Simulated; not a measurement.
# HfRu (Pm-3m): vibrational entropy S against temperature, fitted and tested on a withheld row

System: HfRu (Pm-3m), 1 Hf and 1 Ru in the cell. Cell as run: a = 3.209, b = 3.209, c = 3.209 Å, angles 90.0, 90.0, 90.0°, 2 atoms. From the study “Lattice dynamics of HfRu (Pm-3m)”.

Method: DFT PBEsol, scalar-relativistic, plane waves, PAW; PAW set soft_1. Settings shared by all rows: cutoff 420 eV, 16×16×16 k-mesh, 4×4×4 q-mesh, Methfessel-Paxton occupations, smearing width 0.2 eV, PAW set soft 1. Spin-orbit coupling is left out, which can matter for the heavy elements here. These are harmonic frequencies at zero temperature: anharmonic shifts, linewidths and thermal expansion are left out.

Harmonic thermodynamic functions per atom, from the density of states. Interpolated from a 4×4×4 q mesh.

Results; the value marked ? is withheld:

```csv
temperature (K),vibrational entropy S (J/mol-atom/K)
0,0.00
50,2.59
100,10.64
200,24.40
300,?
400,40.67
500,46.11
600,50.59
700,54.40
800,57.70
900,60.62
1000,63.23
```

**Question.** Choose a law, fit it, and give the withheld vibrational entropy S (temperature = 300 K).

**Law.** At high temperature the harmonic entropy is S = 3R [ln(T/θ₀) + 1] + b/T², with kθ₀ the geometric mean of ħω, so S − 3R ln T is a straight line in 1/T² (3R = 24.943 J/(mol K), T in K). Only rows from 300 K up are used. In symbols, S − 3R ln T = c0 + c1 (10⁴/T²), with vibrational entropy S in J/mol-atom/K.

**Fit.** Least squares on 7 rows: the means are 0.026951 for 10⁴/T² and -108.975 for S − 3R ln T; the sums about the means are Sxx = 0.00210642 and Sxy = 0.0116887. So c1 = Sxy/Sxx = 5.5491 and c0 = -108.975 − c1 × 0.026951 = -109.124.

```csv
temperature (K),10⁴/T²,S − 3R ln T,computed,fit,computed − fit
400,0.0625,-108.7775,40.67,40.670,0.000
500,0.04,-108.9035,46.11,46.111,-0.001
600,0.027778,-108.9712,50.59,50.591,-0.001
700,0.020408,-109.0062,54.40,54.395,0.005
800,0.015625,-109.0369,57.70,57.700,0.000
900,0.012346,-109.0549,60.62,60.619,0.001
1000,0.01,-109.0729,63.23,63.234,-0.004
```

The intercept is 3R (1 − ln θ₀), so θ₀ = exp(1 − c0/3R) = 216 K, or 150 cm⁻¹.

**Prediction.** At temperature = 300 K, 10⁴/T² = 0.11111, the fit gives S − 3R ln T = -108.5074, so the law predicts 33.764 J/mol-atom/K. The computed value is 33.77 J/mol-atom/K, within one unit of its last digit of the prediction. The row lies beyond the fitted rows, so this is an extrapolation.

The run (DFPT phonons, PBEsol, HfRu, 2 atoms, k-mesh 16×16×16, cutoff 420 eV, q-mesh 4×4×4) took 17 min on 4 threads of Arm Neoverse V1, shared host.

[Logs are printed without paths, hosts, clocks, repeated set-up lines and the standing remarks that a program may print on its own settings, such as how far it seeks lower states.]

[Hosts, paths, dates, database ids (printed as entryN), source tags and the programs' standing remarks are cut or masked in the printed files.]
